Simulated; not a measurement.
# F_O in ZrO2 (P2_1/c), charge +1

How does the lattice of ZrO2 (P2_1/c) respond to F_O at charge +1, and which states lie at the filling edge? The model is a cell of 96 host atoms with 1 O taken out and 1 F put in.

Main program and level: unnamed code; plane-wave PAW DFT, r2SCAN; relaxation and single points of a defect supercell at fixed charge in a uniform background.

**1. Starting point**

The cell holds 96 atoms: 32 Zr, 63 O and 1 F. Its edges and angles: a = 10.304 Å, b = 10.454 Å, c = 10.658 Å, α = 90.0°, β = 99.4°, γ = 90.0°. It derives from ZrO2 (space group P2_1/c). Nearest the centre at fractional (0.465, 0.417, 0.578): F24 at 0.00 Å, Zr14 at 2.05 Å, Zr88 at 2.07 Å, Zr1 at 2.16 Å, O10 at 2.55 Å, O77 at 2.58 Å, O23 at 2.80 Å, O11 at 2.80 Å. The cell carries charge +1.

Known beforehand: the electronic dielectric constant, principal values (4.99, 5.46, 5.48), and the static one, principal values (17.55, 22.75, 24.92), computed on the host (DFPT, PBEsol, on the r2SCAN cell), and a cell off the functional's own equilibrium shifts the ionic part.

The cell's shortest repeat is 10.3 Å.

**2. Geometry, r2SCAN**

Each atom starts 0.05 Å or so off its site in a random direction. Forces are taken at one point at (¼, ¼, ¼). The cell holds 1 electron fewer than the neutral one, with a uniform background that keeps it neutral on the whole.

The input, qp1.relax/input.yaml:

```yaml
crystal:
  lattice:
    - [10.30448712, 0.0, 0.00352834]
    - [0.0, 10.45403705, 0.0]
    - [-1.74354127, 0.0, 10.51483505]
  atoms:
    - { symbol: Zr, position: [0.36192815, 0.47894413, 0.39512011] }
    - { symbol: Zr, position: [0.36192815, 0.27105587, 0.14512011] }
    - { symbol: Zr, position: [0.13807185, 0.22894413, 0.35487989] }
[... 4 atom lines left out ...]
    - { symbol: O, position: [0.22480158, 0.37868602, 0.23895345] }
    - { symbol: O, position: [0.27519842, 0.12131398, 0.26104655] }
    - { symbol: O, position: [0.22480158, 0.37131398, 0.48895345] }
    - { symbol: O, position: [0.4653976, 0.33315554, 0.32798761] }
[... 1 atom line left out ...]
    - { symbol: Zr, position: [0.36192815, 0.47894413, 0.89512011] }
    - { symbol: Zr, position: [0.36192815, 0.27105587, 0.64512011] }
[... 4 atom lines left out ...]
    - { symbol: O, position: [0.27519842, 0.12868602, 0.51104655] }
    - { symbol: O, position: [0.22480158, 0.37868602, 0.73895345] }
    - { symbol: O, position: [0.27519842, 0.12131398, 0.76104655] }
[... 1 atom line left out ...]
    - { symbol: O, position: [0.4653976, 0.33315554, 0.82798761] }
    - { symbol: F, position: [0.4653976, 0.41684446, 0.57798761] }
    - { symbol: Zr, position: [0.36192815, 0.97894413, 0.39512011] }
[... 1 atom line left out ...]
    - { symbol: Zr, position: [0.13807185, 0.72894413, 0.35487989] }
[... 1 atom line left out ...]
    - { symbol: O, position: [0.0346024, 0.58315554, 0.42201239] }
[... 3 atom lines left out ...]
    - { symbol: O, position: [0.27519842, 0.62131398, 0.26104655] }
[... 4 atom lines left out ...]
    - { symbol: Zr, position: [0.36192815, 0.77105587, 0.64512011] }
[... 1 atom line left out ...]
    - { symbol: Zr, position: [0.13807185, 0.52105587, 0.60487989] }
[... 2 atom lines left out ...]
    - { symbol: O, position: [0.27519842, 0.62868602, 0.51104655] }
[... 1 atom line left out ...]
    - { symbol: O, position: [0.27519842, 0.62131398, 0.76104655] }
[... 3 atom lines left out ...]
    - { symbol: Zr, position: [0.86192815, 0.47894413, 0.39512011] }
[... 1 atom line left out ...]
    - { symbol: Zr, position: [0.63807185, 0.22894413, 0.35487989] }
[... 1 atom line left out ...]
    - { symbol: O, position: [0.5346024, 0.08315554, 0.42201239] }
[... 2 atom lines left out ...]
    - { symbol: O, position: [0.72480158, 0.37868602, 0.23895345] }
[... 1 atom line left out ...]
    - { symbol: O, position: [0.72480158, 0.37131398, 0.48895345] }
[... 2 atom lines left out ...]
    - { symbol: Zr, position: [0.86192815, 0.47894413, 0.89512011] }
    - { symbol: Zr, position: [0.86192815, 0.27105587, 0.64512011] }
    - { symbol: Zr, position: [0.63807185, 0.22894413, 0.85487989] }
    - { symbol: Zr, position: [0.63807185, 0.02105587, 0.60487989] }
    - { symbol: O, position: [0.5346024, 0.08315554, 0.92201239] }
    - { symbol: O, position: [0.5346024, 0.16684446, 0.67201239] }
    - { symbol: O, position: [0.77519842, 0.12868602, 0.51104655] }
    - { symbol: O, position: [0.72480158, 0.37868602, 0.73895345] }
    - { symbol: O, position: [0.77519842, 0.12131398, 0.76104655] }
    - { symbol: O, position: [0.72480158, 0.37131398, 0.98895345] }
[... 4 atom lines left out ...]
    - { symbol: Zr, position: [0.63807185, 0.72894413, 0.35487989] }
[... 1 atom line left out ...]
    - { symbol: O, position: [0.5346024, 0.58315554, 0.42201239] }
[... 9 atom lines left out ...]
    - { symbol: Zr, position: [0.63807185, 0.72894413, 0.85487989] }
    - { symbol: Zr, position: [0.63807185, 0.52105587, 0.60487989] }
    - { symbol: O, position: [0.5346024, 0.58315554, 0.92201239] }
    - { symbol: O, position: [0.5346024, 0.66684446, 0.67201239] }
    - { symbol: O, position: [0.77519842, 0.62868602, 0.51104655] }
[... 1 atom line left out ...]
    - { symbol: O, position: [0.77519842, 0.62131398, 0.76104655] }
[... 2 atom lines left out ...]
    - { symbol: O, position: [0.9653976, 0.91684446, 0.57798761] }
  host:
    repeats: [2, 2, 2]
    atoms:
      - { symbol: Zr, position: [0.7238563, 0.95788826, 0.79024022] }
      - { symbol: Zr, position: [0.7238563, 0.54211174, 0.29024022] }
      # ... 10 more atoms of the perfect host
total_charge: 1
basis:
  ecutwfc: 500
  xc_grid: 2
hamiltonian:
  xc: r2scan
  pseudopotentials: { kind: paw, paw: { folder: soft_1 } }
kpoints:
  mp_grid: { grid: [1, 1, 1], shift: [0.25, 0.25, 0.25] }
scf:
  occupations: { method: fixed }
  max_iter: 80
output:
  forces: true
  charged_corrections:
    epsilon: [[5.41, 0.0, 0.17], [0.0, 5.46, 0.0], [0.17, 0.0, 5.06]]
    static_epsilon: [[24.57, 0.0, 1.56], [0.0, 22.75, 0.0], [1.56, 0.0, 17.9]]
    defect_position: [0.465398, 0.416844, 0.577988]
relax:
  f_tol: 0.02
  max_steps: 80
  random_displacement: { amplitude: 0.05, seed: 4623 }
checkpoint:
  write: "../qp1.relax.run"
  compress: false
  write_wavefunctions: true
  write_every: 100000
```

The run is started by

```
$ dft run input.yaml --threads 4 --pin off --max-ram 15073MiB --backend cpu --events-out ev --progress --plain --runs-dir out
```

Numbers of over 12 decimals in the logs are rounded to 6 here.

Log:

```text
[... repeated set-up lines and file paths are left out, and long positions are rounded to six places ...]
Engine: dft, aarch64-unknown-linux-gnu
Pseudopotentials: kind: paw
Pseudopotential: Zr, paw, valence charge 12, recommended cutoff 500 eV (meta_gga), soft_1/Zr.paw
Pseudopotential: O, paw, valence charge 6, recommended cutoff 500 eV (meta_gga), soft_1/O.paw
Pseudopotential: F, paw, valence charge 7, recommended cutoff 500 eV (meta_gga), soft_1/F.paw
Functional definition: r2SCAN
  parameter k0 = 0.174
  parameter k1 = 0.065
  parameter a1 = 4.9479
  exchange = r2scan_x(k0 = k0, k1 = k1, a1 = a1)
  correlation = r2scan_c
Crystal: 96 atoms, lattice volume = 1132.759 Å³
Basis set: ecut = 500 eV, 28759 PW (Γ), exchange–correlation on 160×160×160 points (8 copies of the dense FFT grid, shifted against one another)
Bands: 480, of which v1, the nominal top of the filled ones, is band 384 counted from 1 (383 counted from 0)
Symmetry: 1 space group operations
k-points: 1
Non-local potential: Zr, projectors of the file, l = 0: 3, l = 1: 2, l = 2: 2, l = 3: 1
Non-local potential: O, projectors of the file, l = 0: 2, l = 1: 2, l = 2: 1
Non-local potential: F, projectors of the file, l = 0: 2, l = 1: 2, l = 2: 1
PAW form: soft (Blöchl's): semilocal exchange-correlation on the pseudo side does not see the compensation charge
PAW frozen core: Zr, regenerated for the run's functional (the file was generated under x = pbe(κ = 0.804, μ = 0.219515), c = pbe(β = 0.066725))
PAW frozen core: O, regenerated for the run's functional (the file was generated under x = pbe(κ = 0.804, μ = 0.219515), c = pbe(β = 0.066725))
PAW frozen core: F, regenerated for the run's functional (the file was generated under x = pbe(κ = 0.804, μ = 0.219515), c = pbe(β = 0.066725))
PAW one-centre angular grid: Zr, 590 points (default); XC on 160 Gauss nodes
PAW one-centre angular grid: O, 302 points (default); XC on 160 Gauss nodes
PAW one-centre angular grid: F, 302 points (default); XC on 160 Gauss nodes
Initial density: superposition of atomic densities (chi_scale 0.1, normalization cell, long waves kept (reshape's long-wave potential 0.28 eV rms))
Initial wavefunctions: pseudopotential atomic-orbital guess
Functional: x = r2scan, c = r2scan; τ floored in thin density (d = 2e-4 eV/Å³)
SCF iter   1: F=—  HF=-171080.981237 eV  |F-HF|=—  |Δ(HF+E_count)|=         —  Δρ=7.88e-2  dr2=8.41e1  dr2_τ=9.32e0  ethr=3.10e-3  ⟨swp⟩=4.0  Hψ=1427  notcnv=0  defer=92
preconditioner: auto → Resta (q_TF=auto, 2.557 Å⁻¹)  ε∞=5.1  [insulator: Δε(μ)=1.888 eV  Ē_g=12.329 eV  n_scr=316 (ndim 8)  ℏωp=25.0 eV  f_vac=0.000  ε∞_Penn≈5.1]
SCF iter   2: F=—  HF=-171074.529497 eV  |F-HF|=—  |Δ(HF+E_count)|=    6.45e0  Δρ=4.13e-2  dr2=1.57e1  dr2_τ=1.86e0  ethr=3.10e-3  ⟨swp⟩=4.0  Hψ=948  notcnv=0  defer=92
SCF iter   3: F=—  HF=-171075.799376 eV  |F-HF|=—  |Δ(HF+E_count)|=    1.27e0  Δρ=1.95e-2  dr2=4.67e0  dr2_τ=2.53e-1  ethr=2.04e-3  ⟨swp⟩=3.0  Hψ=1068  notcnv=0  defer=91
SCF iter   4: F=—  HF=-171075.882554 eV  |F-HF|=—  |Δ(HF+E_count)|=   8.32e-2  Δρ=4.14e-3  dr2=2.84e-1  dr2_τ=2.65e-2  ethr=6.08e-4  ⟨swp⟩=3.0  Hψ=778  notcnv=0  defer=93
SCF iter   5: F=—  HF=-171075.876839 eV  |F-HF|=—  |Δ(HF+E_count)|=   5.72e-3  Δρ=2.29e-3  dr2=5.69e-2  dr2_τ=4.55e-3  ethr=3.70e-5  ⟨swp⟩=3.0  Hψ=898  notcnv=0  defer=94
SCF iter   6: F=—  HF=-171075.879962 eV  |F-HF|=—  |Δ(HF+E_count)|=   3.12e-3  Δρ=9.06e-4  dr2=6.10e-3  dr2_τ=8.55e-4  ethr=7.41e-6  ⟨swp⟩=3.0  Hψ=937  notcnv=0  defer=94
SCF iter   7: F=—  HF=-171075.878078 eV  |F-HF|=—  |Δ(HF+E_count)|=   1.88e-3  Δρ=1.94e-4  dr2=3.69e-4  dr2_τ=4.23e-5  ethr=7.95e-7  ⟨swp⟩=3.0  Hψ=867  notcnv=0  defer=94
SCF iter   8: F=—  HF=-171075.878120 eV  |F-HF|=—  |Δ(HF+E_count)|=   4.18e-5  Δρ=1.24e-4  dr2=1.38e-4  dr2_τ=1.63e-5  ethr=4.81e-8  ⟨swp⟩=2.0  Hψ=772  notcnv=0  defer=94
SCF iter   9: F=-171075.878103 eV  HF=-171075.878102 eV  |F-HF|=8.10e-7  |Δ(HF+E_count)|=   1.80e-5  Δρ=1.88e-5  dr2=4.04e-6  dr2_τ=5.93e-7  ethr=1.30e-9  ⟨swp⟩=3.0  Hψ=1622  notcnv=0
SCF 1 converged in 9 iterations: F = -171075.878103 eV  dr2 = 4.04e-6
  greatest PAW one-centre occupation: 1.005 electrons in one spin orbital (limit 2), on the Zr atom at site 50 (counted from 0), in its partial waves of l = 0
relax step   1: F+E_penalty+E_count = -171075.87810263 eV  Δ(F+E_penalty+E_count) = +0.000e0 eV  max|allowed force component| = 3.764e0 eV/Å  Δτ_max = 0.0000 Å  (9 SCF iters, dr2 threshold 1.00e-5 eV, accepted)
[... the SCF cycles and remarks between the steps are left out from here to the last step ...]
relax step   2: F+E_penalty+E_count = -171077.43768627 eV  Δ(F+E_penalty+E_count) = -1.560e0 eV  max|allowed force component| = 1.487e0 eV/Å  Δτ_max = 0.1571 Å  (7 SCF iters, dr2 threshold 1.00e-4 eV, accepted)
relax step   3: F+E_penalty+E_count = -171078.28197844 eV  Δ(F+E_penalty+E_count) = -8.443e-1 eV  max|allowed force component| = 7.627e-1 eV/Å  Δτ_max = 0.2000 Å  (7 SCF iters, dr2 threshold 1.00e-4 eV, accepted)
relax step   4: F+E_penalty+E_count = -171078.33109421 eV  Δ(F+E_penalty+E_count) = -4.912e-2 eV  max|allowed force component| = 4.928e-1 eV/Å  Δτ_max = 0.2000 Å  (6 SCF iters, dr2 threshold 9.08e-5 eV, accepted)
relax step   5: F+E_penalty+E_count = -171078.36463172 eV  Δ(F+E_penalty+E_count) = -3.354e-2 eV  max|allowed force component| = 8.334e-2 eV/Å  Δτ_max = 0.1350 Å  (5 SCF iters, dr2 threshold 6.39e-5 eV, accepted)
relax step   6: F+E_penalty+E_count = -171078.36865429 eV  Δ(F+E_penalty+E_count) = -4.023e-3 eV  max|allowed force component| = 4.218e-2 eV/Å  Δτ_max = 0.0364 Å  (7 SCF iters, dr2 threshold 4.34e-7 eV, accepted)
SCF iter   1: F=—  HF=-171078.369611 eV  |F-HF|=—  |Δ(HF+E_count)|=         —  Δρ=3.02e-4  dr2=6.79e-4  dr2_τ=7.95e-3  ethr=9.49e-7  ⟨swp⟩=4.0  Hψ=1005  notcnv=0  defer=94
SCF iter   2: F=—  HF=-171078.370784 eV  |F-HF|=—  |Δ(HF+E_count)|=   1.17e-3  Δρ=1.22e-4  dr2=1.29e-4  dr2_τ=1.07e-5  ethr=8.84e-8  ⟨swp⟩=3.0  Hψ=897  notcnv=0  defer=94
SCF iter   3: F=—  HF=-171078.370776 eV  |F-HF|=—  |Δ(HF+E_count)|=   8.08e-6  Δρ=3.33e-5  dr2=9.19e-6  dr2_τ=1.32e-6  ethr=1.68e-8  ⟨swp⟩=2.0  Hψ=742  notcnv=0  defer=89
SCF iter   4: F=—  HF=-171078.368947 eV  |F-HF|=—  |Δ(HF+E_count)|=   1.83e-3  Δρ=1.36e-5  dr2=1.59e-6  dr2_τ=2.12e-7  ethr=1.20e-9  ⟨swp⟩=3.0  Hψ=746  notcnv=0  defer=89
SCF iter   5: F=—  HF=-171078.368947 eV  |F-HF|=—  |Δ(HF+E_count)|=   1.06e-7  Δρ=4.74e-6  dr2=1.96e-7  dr2_τ=2.51e-8  ethr=2.07e-10  ⟨swp⟩=2.0  Hψ=743  notcnv=0  defer=89
SCF iter   6: F=-171078.368947 eV  HF=-171078.368947 eV  |F-HF|=1.34e-9  |Δ(HF+E_count)|=   3.97e-8  Δρ=1.37e-6  dr2=1.51e-8  dr2_τ=1.79e-9  ethr=1.30e-11  ⟨swp⟩=4.0  Hψ=1443  notcnv=0
SCF 7 converged in 6 iterations: F = -171078.368947 eV  dr2 = 1.51e-8
relax step   7: F+E_penalty+E_count = -171078.36894686 eV  Δ(F+E_penalty+E_count) = -2.926e-4 eV  max|allowed force component| = 3.869e-3 eV/Å  Δτ_max = 0.0094 Å  (6 SCF iters, accepted)
NSCF: frozen V_eff on 1 k-points
the band table was solved once a step of the walk had ended and its energy, with any forces and stress, was formed, with the checks that follow a solve (1950 applications of the Hamiltonian). They found nothing against the state; [...]
iter 1 solved again at ethr=1.97e-12 eV; its pass at ethr=3.10e-3 eV (dr2=1.51e-8 eV) is discarded
SCF iter   1: F=—  HF=-171078.368947 eV  |F-HF|=—  |Δ(HF+E_count)|=         —  Δρ=1.37e-6  dr2=1.51e-8  dr2_τ=1.79e-9  ethr=1.97e-12  ⟨swp⟩=2.0  Hψ=1691  notcnv=0
SCF iter   2: F=-171078.368947 eV  HF=-171078.368947 eV  |F-HF|=2.39e-9  |Δ(HF+E_count)|=   2.44e-9  Δρ=6.71e-7  dr2=4.72e-9  dr2_τ=3.83e-10  ethr=1.96e-12  ⟨swp⟩=4.0  Hψ=1125  notcnv=0
SCF 8 converged in 2 iterations: F = -171078.368947 eV  dr2 = 4.72e-9
NSCF: frozen V_eff on 1 k-points
the band table was solved once a step of the walk had ended and its energy, with any forces and stress, was formed, with the checks that follow a solve (1351 applications of the Hamiltonian). They found nothing against the state; [...]
SCF converged after 2 iterations
Free energy (F): -171078.368947 eV
Harris-Foulkes:  -171078.368947 eV  (|F-HF|=2.39e-9)
Internal energy: -171078.368947 eV  (E = F + TS)
E sigma→0 (E₀):  -171078.368947 eV
Fermi energy:    9.924597 eV
--- Per-component energies (eV) ---
  E_band       = -3684.019828
  E_kinetic    = 21048.602406
  E_local      = -40127.379824  (includes V_loc(G=0)·N_el)
  E_nonlocal   = 5628.160699
  E_hartree    = 14006.118752
  E_xc         = -9382.090441
  E_vxc        = -13109.611847  (∫ρ·V_xc dr)
  E_paw        = -105959.667344  (= ΣΔE_a)
  E_vpaw       = -5937.957808  (= ΣTr[D̂ρ^β])
  E_aug_tail   = 0.017017  (compensation charges beyond the density's cutoff)
  E_vtau       = 801.911180  (kinetic-family band-sum trace: ∫τ·v_τ [+ j·A + Jᵃ·Aᵃ] dr)
  E_ewald      = -56284.814791
  E_core_change = -7.315421  (= ΣΔE_core)
  E_smearing   = -0.000000  (= −TS)
  E_closure    = -0.000000  (closes the sum)
  E_deformation_potential = 20.122878  (in the stress; not in F)
  Σ components = -171078.368947   (vs F -171078.368947, Δ=0.00e0)
--- Forces (eV/Å), atoms counted from 1 ---
  atom   1  Zr     0.00202654    -0.00013731     0.00052994
  atom   2  Zr    -0.00007290    -0.00036948     0.00072282
  [... 7 atoms left out ...]
  atom  10  O     -0.00087659    -0.00044470    -0.00037829
  atom  11  O     -0.00038900     0.00014445    -0.00119477
  [... 2 atoms left out ...]
  atom  14  Zr     0.00105794     0.00161577    -0.00261824
  [... 8 atoms left out ...]
  atom  23  O     -0.00042065    -0.00009512    -0.00068303
  atom  24  F     -0.00178818    -0.00170180     0.00099580
  [... 41 atoms left out ...]
  atom  66  O     -0.00127609    -0.00027633     0.00085553
  [... 10 atoms left out ...]
  atom  77  O     -0.00160992     0.00061956    -0.00020074
  [... 10 atoms left out ...]
  atom  88  Zr    -0.00090496    -0.00311010     0.00387756
  [... 1 atom left out ...]
  atom  90  O      0.00123533     0.00097009     0.00029569
  [... 6 atoms left out ...]
  max |Σ_I F_I| component: 7.90e-4 eV/Å
--- Charged-cell corrections in eV (Makov–Payne, q = +1.000 e, ε = [[24.570, 0.000, 1.560], [0.000, 22.750, 0.000], [1.560, 0.000, 17.900]]) ---
  F (periodic)     = -171078.368947  (uncorrected; the corrections below are reported, never added to it)
  E_corr1          = +0.090423  (monopole, q²α_M/2ε̄L, of the cell on which ε is isotropic)
  F Makov-Payne    = -171078.278524  (F + E_corr1; no measured alignment; for a localised charge, not one spread in a band: unchecked)
  no potential alignment in this run, which stands beside a crystal: run the host's input off dft write-host-input, and read the two finished runs by dft place-levels (neither reads a slab, a wire or a sheet, whose cell leaves a vacuum)
--- Band table (eV) ---
  k-point 0: bands = ["-39.2309", "-39.1628", "-39.1330", "-38.9951", [... 472 left out ...] "17.4476", "17.4767", "17.4915", "17.5431"]
--- Relaxed structure (7 steps of the walk, 7 accepted, 0 SCFs on fresh bases) ---
  F+E_penalty+E_count = -171078.36894686 eV   max|allowed force component| = 3.869e-3 eV/Å
  atoms:
    - { symbol: Zr, position: [0.358475, 0.483137, 0.388678] }
    - { symbol: Zr, position: [0.361562, 0.270163, 0.145345] }
    [... 7 atoms left out ...]
    - { symbol: O, position: [0.235568, 0.369962, 0.491672] }
    - { symbol: O, position: [0.464984, 0.334501, 0.331235] }
    [... 2 atoms left out ...]
    - { symbol: Zr, position: [0.355511, 0.261153, 0.650200] }
    [... 8 atoms left out ...]
    - { symbol: O, position: [0.465519, 0.335819, 0.823736] }
    - { symbol: F, position: [0.470688, 0.415394, 0.581642] }
    [... 41 atoms left out ...]
    - { symbol: O, position: [0.532981, 0.169327, 0.669369] }
    [... 10 atoms left out ...]
    - { symbol: O, position: [0.535072, 0.581635, 0.426539] }
    [... 10 atoms left out ...]
    - { symbol: Zr, position: [0.650369, 0.526883, 0.606402] }
    [... 1 atom left out ...]
    - { symbol: O, position: [0.534685, 0.661351, 0.673422] }
    [... 6 atoms left out ...]
```

The job ended after 6 min (4 threads of Arm Neoverse V2, shared host; peak memory 4.2 GiB).

Step by step:

```csv
step,energy less that of the first step (eV),largest force component (eV/Å)
1,0.0000,3.7639
2,-1.5596,1.4871
3,-2.4039,0.7627
4,-2.4530,0.4928
5,-2.4865,0.0833
6,-2.4906,0.0422
7,-2.4908,0.0039
```

The atoms that moved most (Å, from the sites as typed, ahead of the random displacement, the mean shift of all atoms taken out):

```csv
atom,dx,dy,dz,length
Zr88,0.122,0.064,0.017,0.139
Zr14,-0.077,-0.101,0.054,0.138
O10,0.104,-0.011,0.029,0.109
Zr1,-0.026,0.047,-0.067,0.086
F24,0.046,-0.012,0.039,0.062
O90,-0.004,-0.055,0.015,0.057
O23,0.007,0.031,-0.044,0.054
O77,-0.005,-0.013,0.048,0.050
```

The largest force component ends at 0.0039 eV/Å, within the tolerance of 0.02 eV/Å. The energy fell by 2.49 eV, counted from the randomly displaced start.

Neighbours of F24 at the end:

```csv
atom,distance (Å)
Zr88,2.167
Zr14,2.197
Zr1,2.300
O10,2.501
O77,2.560
O23,2.720
O66,2.776
O11,2.791
O90,2.792
```

(Continued in part 2 of 2.)

[Logs are printed without paths, hosts, clocks, repeated set-up lines and the standing remarks that a program may print on its own settings, such as how far it seeks lower states.]

[Hosts, paths, dates, database ids (printed as entryN), source tags and the programs' standing remarks are cut or masked in the printed files.]

[A defect's name tells the site on which it was built; relaxed atoms can leave that site.]

[For some hosts the program warned that the k-mesh of the response run may be too coarse for force constants and the static dielectric constant; such warnings are not shown here.]
